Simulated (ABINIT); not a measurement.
## CaF2 (Fluorite): G0W0 with ABINIT, start to end

How does a plane-wave GW calculation on CaF2 (Fluorite) run from the first input to the gap?

Method: PBE and many-body steps on it, plane waves, in ABINIT 10.8.3.

### Step 1. Set-up

Symmetry: Fm-3m, No. 225, cubic system. The conventional cell has a = 5.462 Å, b = 5.462 Å, c = 5.462 Å, α = 90.00°, β = 90.00°, γ = 90.00°. Ca has 8 F at 2.37 Å nearest. F has 4 Ca at 2.37 Å nearest. Farther neighbours and most contacts between anions are not listed.

The cell and positions come from the Crystallography Open Database and are kept as given unless a step says otherwise.

### Step 2. Ground state

This step: ABINIT 10.8.3; DFT, PBE, plane waves, norm-conserving pseudopotentials.

The ground-state density comes first.

File run.abi:

```
acell 3*1.0 Angstrom
rprim 
  0.000000000000 2.731000000000 2.731000000000
  2.731000000000 0.000000000000 2.731000000000
  2.731000000000 2.731000000000 -0.000000000000
ntypat 2
znucl 20 9
natom 3
typat 1 2 2
xred 
  0.000000000000 0.000000000000 0.000000000000
  0.250000000000 0.250000000000 0.250000000000
  0.750000000000 0.750000000000 0.750000000000
pp_dirpath "pseudos"
pseudos "Ca.upf, F.upf"
ecut 36
ngkpt 6 6 6
nshiftk 1
shiftk 0 0 0
kptopt 1
chksymbreak 0
nband 17
occopt 1
tolvrs 1e-10
nstep 60
prtwf 0
optforces 0
optstress 0
indata_prefix "in"
outdata_prefix "out"
tmpdata_prefix "tmp"
```

Command:

```sh
OMP_NUM_THREADS=1 mpirun -n 4 abinit run.abi > log
```

Numbers of over 12 decimals in the logs are rounded to 6 here.

The program printed:

```text
.Version 10.8.3 of ABINIT. v10.8.2 released Aug 2026.

 Symmetries : space group Fm -3 m (#225); Bravais cF (face-center cubic)
================================================================================
 Values of the parameters that define the memory need of the present run
     intxc =       0    ionmov =       0      iscf =       7    lmnmax =       6
     lnmax =       6     mgfft =      40  mpssoang =       3    mqgrid =    3001
     natom =       3  nloc_mem =       1    nspden =       1   nspinor =       1
    nsppol =       1      nsym =      48    n1xccc =    2501    ntypat =       2
    occopt =       1   xclevel =       2
-    mband =          17        mffmem =           1         mkmem =           4
       mpw =        2858          nfft =       64000          nkpt =          16
================================================================================
  Rough estimation (10% accuracy) of disk space for files :
================================================================================

--------------------------------------------------------------------------------
------------- Echo of variables that govern the present computation ------------
--------------------------------------------------------------------------------
 -outvars: echo values of preprocessed input variables --------
            acell      1.8897261259E+00  1.8897261259E+00  1.8897261259E+00 Bohr

      chksymbreak           0
             ecut      3.60000000E+01 Hartree
-          fftalg         312

              ixc     -101130
              kpt      0.00000000E+00  0.00000000E+00  0.00000000E+00
                       1.66666667E-01  0.00000000E+00  0.00000000E+00
                       3.33333333E-01  0.00000000E+00  0.00000000E+00
                       5.00000000E-01  0.00000000E+00  0.00000000E+00
                       1.66666667E-01  1.66666667E-01  0.00000000E+00
                       3.33333333E-01  1.66666667E-01  0.00000000E+00
                       5.00000000E-01  1.66666667E-01  0.00000000E+00
                      -3.33333333E-01  1.66666667E-01  0.00000000E+00
                      -1.66666667E-01  1.66666667E-01  0.00000000E+00
   [... 5 further rows ...]
                      -3.33333333E-01  3.33333333E-01  1.66666667E-01
                      -3.33333333E-01  5.00000000E-01  1.66666667E-01
         kptrlatt        6    0    0      0    6    0      0    0    6
          kptrlen      4.37911969E+01
P           mkmem           4
            natom           3
            nband          17
            ngfft          40      40      40
             nkpt          16
            nstep          60
             nsym          48
           ntypat           2
              occ      2.000000  2.000000  2.000000  2.000000  2.000000  2.000000
                       2.000000  2.000000  2.000000  2.000000  2.000000  2.000000
                       0.000000  0.000000  0.000000  0.000000  0.000000
        optforces           0
        optstress           0
            prtwf           0
            rprim      0.0000000000E+00  2.7310000000E+00  2.7310000000E+00
[...]
spgroup         225

           tolvrs      1.00000000E-10

             xred      0.0000000000E+00  0.0000000000E+00  0.0000000000E+00
[...]
znucl       20.00000    9.00000

================================================================================

 chkinp: Checking input parameters for consistency.

================================================================================
== DATASET  1 ==================================================================
-   mpi_nproc: 4, omp_nthreads: 1 (-1 if OMP is not activated)

--- !DatasetInfo
iteration_state: {dtset: 1, }
dimensions: {natom: 3, nkpt: 16, mband: 17, nsppol: 1, nspinor: 1, nspden: 1, mpw: 2858, }
cutoff_energies: {ecut:  36.0, pawecutdg:  -1.0, }
electrons: {nelect:   2.40000000E+01, charge:   0.00000000E+00, occopt:   1.00000000E+00, tsmear:   1.00000000E-02, }

 Real(R)+Recip(G) space primitive vectors, cartesian coordinates (Bohr,Bohr^-1):
 R(1)=  0.0000000  5.1608420  5.1608420  G(1)= -0.0968834  0.0968834  0.0968834
 R(2)=  5.1608420  0.0000000  5.1608420  G(2)=  0.0968834 -0.0968834  0.0968834
 R(3)=  5.1608420  5.1608420  0.0000000  G(3)=  0.0968834  0.0968834 -0.0968834
 Unit cell volume ucvol=  2.7491073E+02 bohr^3
 Angles (23,13,12)=  6.00000000E+01  6.00000000E+01  6.00000000E+01 degrees

 getcut: wavevector=  0.0000  0.0000  0.0000  ngfft=  40  40  40
         ecut(hartree)=     36.000   => boxcut(ratio)=   2.02912

--- Pseudopotential description ------------------------------------------------
- Ca Generated using ONCVPSP code by D. R. Hamann
- 20.00000  10.00000  171031                  znucl, zion, pspdat
12 -101130 2 -1 1766                          pspcod,pspxc,lmax,lloc,mmax
     nproj     2     2     2
  pspatm : epsatm=   12.33471919
         --- l  ekb(1:nproj) -->
[...]
pspatm: atomic psp has been read  and splines computed

- F Generated using ONCVPSP code by D. R. Hamann
-  9.00000   7.00000  171031                  znucl, zion, pspdat
12 -101130 2 -1 832                           pspcod,pspxc,lmax,lloc,mmax
     nproj     2     2     1
  pspatm : epsatm=    4.87625608
         --- l  ekb(1:nproj) -->
[...]
2   -2.441503
 pspatm: atomic psp has been read  and splines computed

   5.30093553E+02                                ecore*ucvol(ha*bohr**3)
--------------------------------------------------------------------------------

_setup2: Arith. and geom. avg. npw (full set) are    2834.199    2834.169

================================================================================

--- !BeginCycle
iteration_state: {dtset: 1, }
solver: {iscf: 7, nstep: 60, nline: 4, wfoptalg: 0, }
tolerances: {tolvrs: 1.00E-10, }

     iter   Etot(hartree)      deltaE(h)  residm     vres2
 ETOT  1  -88.154865761031    -8.815E+01 8.809E-02 2.741E+02
 ETOT  2  -88.178871974641    -2.401E-02 5.204E-02 3.053E+02
 ETOT  3  -88.283308138808    -1.044E-01 4.889E-03 5.949E+00
 ETOT  4  -88.284721903224    -1.414E-03 2.727E-03 1.712E-01
 ETOT  5  -88.284735409524    -1.351E-05 2.334E-03 1.300E-02
 ETOT  6  -88.284736052255    -6.427E-07 5.783E-03 3.836E-04
 ETOT  7  -88.284736062088    -9.832E-09 1.897E-03 4.369E-06
 ETOT  8  -88.284736063206    -1.118E-09 3.032E-03 6.264E-08
 ETOT  9  -88.284736063219    -1.265E-11 6.302E-04 3.478E-09
 ETOT 10  -88.284736063216     3.126E-12 8.414E-04 4.482E-11

 At SCF step   10       vres2   =  4.48E-11 < tolvrs=  1.00E-10 =>converged.

--- !ResultsGS
iteration_state: {dtset: 1, }
comment   : Summary of ground state results
lattice_vectors:
- [  0.0000000,   5.1608420,   5.1608420, ]
- [  5.1608420,   0.0000000,   5.1608420, ]
- [  5.1608420,   5.1608420,  -0.0000000, ]
lattice_lengths: [   7.29853,    7.29853,    7.29853, ]
lattice_angles: [ 60.000,  60.000,  60.000, ] # degrees, (23, 13, 12)
lattice_volume:   2.7491073E+02
convergence: {deltae:  3.126E-12, res2:  4.482E-11, residm:  8.414E-04, diffor:  0.000E+00, }
etotal    :  -8.82847361E+01
entropy   :   0.00000000E+00
fermie    :   4.44485800E-02
cartesian_stress_tensor: null
pressure_GPa: null
xred      :
- [  0.0000E+00,   0.0000E+00,   0.0000E+00, Ca]
- [  2.5000E-01,   2.5000E-01,   2.5000E-01,  F]
- [  7.5000E-01,   7.5000E-01,   7.5000E-01,  F]
cartesian_forces: null
force_length_stats: {min: null, max: null, mean: null, }

 Integrated electronic density in atomic spheres:
 ------------------------------------------------
 Atom  Sphere_radius  Integrated_density
[...]
2        2.00000          7.07180361
    3        2.00000          7.07180361
================================================================================

 ----iterations are completed or convergence reached----

 Mean square residual over all n,k,spin=   73.289E-07; max=  84.140E-05
 reduced coordinates (array xred) for    3 atoms
       0.000000000000      0.000000000000      0.000000000000
       0.250000000000      0.250000000000      0.250000000000
       0.750000000000      0.750000000000      0.750000000000
 rms dE/dt=  0.0000E+00; max dE/dt=  0.0000E+00; dE/dt below (all hartree)
    1       0.000000000000      0.000000000000      0.000000000000
    2       0.000000000000      0.000000000000      0.000000000000
    3       0.000000000000      0.000000000000      0.000000000000

 cartesian coordinates (angstrom) at end:
    1      0.000000     0.000000     0.000000
    2      1.365500     1.365500     1.365500
    3      4.096500     4.096500     4.096500
 length scales=  1.889726125908  1.889726125908  1.889726125908 bohr
              =  1.000000000000  1.000000000000  1.000000000000 angstroms
 prteigrs : about to open file out_EIG
 Fermi (or HOMO) energy (hartree) =   0.04445   Average Vxc (hartree)=  -0.35627
 Eigenvalues (hartree) for nkpt=  16  k points:
 kpt#   1, nband= 17, wtk=  0.00463, kpt=  0.0000  0.0000  0.0000 (reduced coord)
  -1.27968   -0.68522   -0.65691   -0.57890   -0.57890   -0.57890   -0.03237   -0.03237
  -0.03237    0.03516    0.03516    0.03516    0.31390    0.38217    0.38217    0.45720
   0.45720
 prteigrs : prtvol=0 or 1, do not print more k-points.

--- !EnergyTerms
iteration_state     : {dtset: 1, }
comment             : Components of total free energy in Hartree
kinetic             :  4.57674087367182E+01
hartree             :  2.24567023832732E+01
xc                  : -1.85392509793916E+01
Ewald energy        : -6.00259886384456E+01
psp_core            :  1.92823882838467E+00
local_psp           : -7.79686075591101E+01
non_local_psp       : -1.90323883464445E+00
total_energy        : -8.82847360632157E+01
total_energy_eV     : -2.40235005264065E+03
band_energy         : -8.70401713979716E+00

== END DATASET(S) ==============================================================
================================================================================

 -outvars: echo values of variables after computation  --------
           etotal     -8.8284736063E+01
            nband          17
             nkpt          16
          spgroup         225
 [... the other variables as echoed above ...]

 Calculation completed.
```

It took 9.3 s on 4 MPI ranks of Arm Neoverse V1, shared host; peak memory 0.29 GiB.

This step gave:

```yaml
total_energy: -2402.3501 eV
gap: 7.332 eV
k_of_the_valence_top: 0.5, 0.5, 0
k_of_the_conduction_bottom: 0, 0, 0
least_direct_gap: 7.585 eV
```

The gap is indirect, with the least direct gap 0.25 eV higher.

### Step 3. Bands along the symmetry lines

Levels along a band path, at the cheap level, show where the edges lie and whether the meshes to come will hold them.

File run.abi:

```
acell 3*1.0 Angstrom
rprim 
  0.000000000000 2.731000000000 2.731000000000
  2.731000000000 0.000000000000 2.731000000000
  2.731000000000 2.731000000000 -0.000000000000
ntypat 2
znucl 20 9
natom 3
typat 1 2 2
xred 
  0.000000000000 0.000000000000 0.000000000000
  0.250000000000 0.250000000000 0.250000000000
  0.750000000000 0.750000000000 0.750000000000
pp_dirpath "pseudos"
pseudos "Ca.upf, F.upf"
ecut 36
iscf -2
irdden 1
kptopt 0
nkpt 50
kpt 
  0.00000000 0.00000000 0.00000000
  0.06250000 0.00000000 0.06250000
  0.12500000 0.00000000 0.12500000
  0.18750000 0.00000000 0.18750000
  0.25000000 0.00000000 0.25000000
  0.31250000 0.00000000 0.31250000
  0.37500000 0.00000000 0.37500000
  0.43750000 0.00000000 0.43750000
  0.50000000 0.00000000 0.50000000
  0.51562500 0.03125000 0.51562500
  0.53125000 0.06250000 0.53125000
  0.54687500 0.09375000 0.54687500
  0.56250000 0.12500000 0.56250000
  0.57812500 0.15625000 0.57812500
  0.59375000 0.18750000 0.59375000
  0.60937500 0.21875000 0.60937500
  0.62500000 0.25000000 0.62500000
  0.37500000 0.37500000 0.75000000
  0.32812500 0.32812500 0.65625000
  0.28125000 0.28125000 0.56250000
  0.23437500 0.23437500 0.46875000
  0.18750000 0.18750000 0.37500000
  0.14062500 0.14062500 0.28125000
  0.09375000 0.09375000 0.18750000
  0.04687500 0.04687500 0.09375000
  0.00000000 0.00000000 0.00000000
  0.06250000 0.06250000 0.06250000
  0.12500000 0.12500000 0.12500000
  0.18750000 0.18750000 0.18750000
  0.25000000 0.25000000 0.25000000
  0.31250000 0.31250000 0.31250000
  0.37500000 0.37500000 0.37500000
  0.43750000 0.43750000 0.43750000
  0.50000000 0.50000000 0.50000000
  0.50000000 0.46875000 0.53125000
  0.50000000 0.43750000 0.56250000
  0.50000000 0.40625000 0.59375000
  0.50000000 0.37500000 0.62500000
  0.50000000 0.34375000 0.65625000
  0.50000000 0.31250000 0.68750000
  0.50000000 0.28125000 0.71875000
  0.50000000 0.25000000 0.75000000
  0.50000000 0.21875000 0.71875000
  0.50000000 0.18750000 0.68750000
  0.50000000 0.15625000 0.65625000
  0.50000000 0.12500000 0.62500000
  0.50000000 0.09375000 0.59375000
  0.50000000 0.06250000 0.56250000
  0.50000000 0.03125000 0.53125000
  0.50000000 0.00000000 0.50000000
istwfk *1
nband 19
nbdbuf 2
tolwfr 1e-08
nstep 40
prtwf 0
prtvol 0
indata_prefix "in"
outdata_prefix "out"
tmpdata_prefix "tmp"
```

The program printed:

```text
.Version 10.8.3 of ABINIT. v10.8.2 released Aug 2026.

 Symmetries : space group Fm -3 m (#225); Bravais cF (face-center cubic)
[... echo of the input left out ...]
== DATASET  1 ==================================================================
-   mpi_nproc: 4, omp_nthreads: 1 (-1 if OMP is not activated)

--- !DatasetInfo
iteration_state: {dtset: 1, }
dimensions: {natom: 3, nkpt: 50, mband: 19, nsppol: 1, nspinor: 1, nspden: 1, mpw: 2874, }
cutoff_energies: {ecut:  36.0, pawecutdg:  -1.0, }
electrons: {nelect:   2.40000000E+01, charge:   0.00000000E+00, occopt:   1.00000000E+00, tsmear:   1.00000000E-02, }

 Real(R)+Recip(G) space primitive vectors, cartesian coordinates (Bohr,Bohr^-1):
 R(1)=  0.0000000  5.1608420  5.1608420  G(1)= -0.0968834  0.0968834  0.0968834
 R(2)=  5.1608420  0.0000000  5.1608420  G(2)=  0.0968834 -0.0968834  0.0968834
 R(3)=  5.1608420  5.1608420  0.0000000  G(3)=  0.0968834  0.0968834 -0.0968834
 Unit cell volume ucvol=  2.7491073E+02 bohr^3
 Angles (23,13,12)=  6.00000000E+01  6.00000000E+01  6.00000000E+01 degrees

 getcut: wavevector=  0.0000  0.0000  0.0000  ngfft=  40  40  40
         ecut(hartree)=     36.000   => boxcut(ratio)=   2.02912

--- Pseudopotential description ------------------------------------------------
- Ca Generated using ONCVPSP code by D. R. Hamann
- 20.00000  10.00000  171031                  znucl, zion, pspdat
12 -101130 2 -1 1766                          pspcod,pspxc,lmax,lloc,mmax
     nproj     2     2     2
  pspatm : epsatm=   12.33471919
         --- l  ekb(1:nproj) -->
             0   10.063789    0.972391
             1    3.049878    0.471799
             2   -3.406671   -1.078890
 pspatm: atomic psp has been read  and splines computed

- F Generated using ONCVPSP code by D. R. Hamann
-  9.00000   7.00000  171031                  znucl, zion, pspdat
12 -101130 2 -1 832                           pspcod,pspxc,lmax,lloc,mmax
     nproj     2     2     1
  pspatm : epsatm=    4.87625608
         --- l  ekb(1:nproj) -->
[...]
2   -2.441503
 pspatm: atomic psp has been read  and splines computed

--------------------------------------------------------------------------------

================================================================================
 prteigrs : about to open file out_EIG
 Non-SCF case, kpt    1 (  0.00000  0.00000  0.00000), residuals and eigenvalues=
  1.90E-09  6.74E-09  7.42E-09  1.22E-09  2.24E-09  4.17E-09  2.64E-09  3.02E-09
  2.39E-09  3.12E-09  6.04E-09  6.53E-09  9.95E-10  5.94E-09  8.03E-09  9.79E-09
[...]
-1.2797E+00 -6.8522E-01 -6.5691E-01 -5.7890E-01 -5.7890E-01 -5.7890E-01
 -3.2367E-02 -3.2367E-02 -3.2367E-02  3.5160E-02  3.5160E-02  3.5160E-02
  3.1390E-01  3.8217E-01  3.8217E-01  4.5720E-01  4.5720E-01  4.5720E-01
  6.6866E-01
 Non-SCF case, kpt    2 (  0.06250  0.00000  0.06250), residuals and eigenvalues=
  7.73E-09  6.58E-09  4.58E-09  1.60E-09  7.62E-09  2.50E-09  1.93E-09  3.07E-09
[...]
6.6486E-01
 Non-SCF case, kpt    3 (  0.12500  0.00000  0.12500), residuals and eigenvalues=
[...]
6.5618E-01
[...]
Non-SCF case, kpt   49 (  0.50000  0.03125  0.53125), residuals and eigenvalues=
[...]
5.8984E-01
 Non-SCF case, kpt   50 (  0.50000  0.00000  0.50000), residuals and eigenvalues=
[...]
-5.4144E-02 -1.5724E-02 -1.5724E-02  3.1282E-02  3.1282E-02  4.4449E-02
  3.4376E-01  3.9508E-01  4.1553E-01  4.4421E-01  4.4421E-01  5.3467E-01
  5.9030E-01

--- !ResultsGS
iteration_state: {dtset: 1, }
comment   : Summary of ground state results
lattice_vectors:
- [  0.0000000,   5.1608420,   5.1608420, ]
- [  5.1608420,   0.0000000,   5.1608420, ]
- [  5.1608420,   5.1608420,  -0.0000000, ]
lattice_lengths: [   7.29853,    7.29853,    7.29853, ]
lattice_angles: [ 60.000,  60.000,  60.000, ] # degrees, (23, 13, 12)
lattice_volume:   2.7491073E+02
convergence: {deltae:  0.000E+00, res2:  0.000E+00, residm:  9.965E-09, diffor:  0.000E+00, }
etotal    :  -8.82847361E+01
entropy   :   0.00000000E+00
fermie    :   4.44485800E-02
cartesian_stress_tensor: null
pressure_GPa: null
xred      :
- [  0.0000E+00,   0.0000E+00,   0.0000E+00, Ca]
- [  2.5000E-01,   2.5000E-01,   2.5000E-01,  F]
- [  7.5000E-01,   7.5000E-01,   7.5000E-01,  F]
cartesian_forces: null
force_length_stats: {min: null, max: null, mean: null, }

 Integrated electronic density in atomic spheres:
 ------------------------------------------------
 Atom  Sphere_radius  Integrated_density
[...]
================================================================================

 ----iterations are completed or convergence reached----

 Mean square residual over all n,k,spin=   51.124E-10; max=  99.648E-10
 reduced coordinates (array xred) for    3 atoms
[...]
cartesian coordinates (angstrom) at end:
    1      0.000000     0.000000     0.000000
    2      1.365500     1.365500     1.365500
    3      4.096500     4.096500     4.096500
 length scales=  1.889726125908  1.889726125908  1.889726125908 bohr
              =  1.000000000000  1.000000000000  1.000000000000 angstroms
 prteigrs : about to open file out_EIG
 Eigenvalues (hartree) for nkpt=  50  k points:
 kpt#   1, nband= 19, wtk=  1.00000, kpt=  0.0000  0.0000  0.0000 (reduced coord)
[...]
kpt#   2, nband= 19, wtk=  1.00000, kpt=  0.0625  0.0000  0.0625 (reduced coord)
[...]
kpt#   3, nband= 19, wtk=  1.00000, kpt=  0.1250  0.0000  0.1250 (reduced coord)
[...]
kpt#  49, nband= 19, wtk=  1.00000, kpt=  0.5000  0.0313  0.5313 (reduced coord)
[...]
0.44424    0.53686    0.58984
 kpt#  50, nband= 19, wtk=  1.00000, kpt=  0.5000  0.0000  0.5000 (reduced coord)
  -1.27807   -0.69775   -0.66805   -0.58268   -0.58268   -0.55409   -0.05414   -0.01572
  -0.01572    0.03128    0.03128    0.04445    0.34376    0.39508    0.41553    0.44421
   0.44421    0.53467    0.59030

== END DATASET(S) ==============================================================
================================================================================

 -outvars: echo values of variables after computation  --------
            nband          19
             nkpt          50
          spgroup         225
 [... the other variables as echoed above ...]

 Calculation completed.
```

Elapsed: 13 s, on 4 MPI ranks; peak memory 0.28 GiB.

This step gave:

| Item | Value |
| --- | --- |
| gap | 7.332 eV |
| k of the valence top | 0.5, 0, 0.5 |
| k of the conduction bottom | 0, 0, 0 |
| least direct gap | 7.585 eV |

The gap is 7.332 eV, as in the run before at this level.

The electronic bands at the labelled points (eV, zero at the top of the highest filled band):

```csv
point,band 9,band 10,band 11,band 12,band 13,band 14,band 15,band 16
Γ,-2.09,-0.25,-0.25,-0.25,7.33,9.19,9.19,11.23
halfway,-1.60,-1.13,-0.25,-0.25,8.63,9.51,9.61,10.51
X,-1.64,-0.36,-0.36,0.00,8.14,9.54,10.10,10.88
halfway,-1.60,-0.43,-0.38,-0.02,8.22,9.59,10.02,10.67
U,-1.49,-0.64,-0.44,-0.10,8.40,9.73,9.83,10.36
jump to K,-1.49,-0.64,-0.44,-0.10,8.40,9.73,9.83,10.36
halfway,-1.33,-1.17,-0.80,-0.22,8.82,9.29,9.58,10.57
Γ,-2.09,-0.25,-0.25,-0.25,7.33,9.19,9.19,11.23
halfway,-1.67,-0.81,-0.50,-0.50,8.63,9.30,9.30,10.85
L,-1.28,-1.23,-0.83,-0.83,9.40,9.40,9.77,10.77
halfway,-1.26,-0.96,-0.49,-0.42,8.75,9.58,9.88,10.33
W,-1.03,-1.03,-0.27,-0.09,8.47,9.76,9.95,9.95
halfway,-1.47,-0.56,-0.32,-0.04,8.29,9.64,9.95,10.48
X,-1.64,-0.36,-0.36,0.00,8.14,9.54,10.10,10.88
```

(Part 1 of 2 ends here.)

[Paths, hosts, dates, memory and timing lines, banners, echoed tables and standing remarks are left out of the program output.]

[Logs are printed without paths, hosts, clocks, repeated set-up lines and the standing remarks that a program may print on its own settings, such as how far it seeks lower states.]

[Runs of the session that timed out or met a known fault of the program may be left out.]

[Hosts, paths, dates, database ids (printed as entryN), source tags and the programs' standing remarks are cut or masked in the printed files.]

[G0W0 gaps are taken among the corrected bands and points alone; a level outside them can change the order at an edge.]

[Where the unnamed code stands beside ABINIT at settings called matched, ABINIT's density can come from a denser mesh and the files from another edition; pairs whose starting gaps differed by over 0.03 eV were left out, so agreement reads better than it is.]
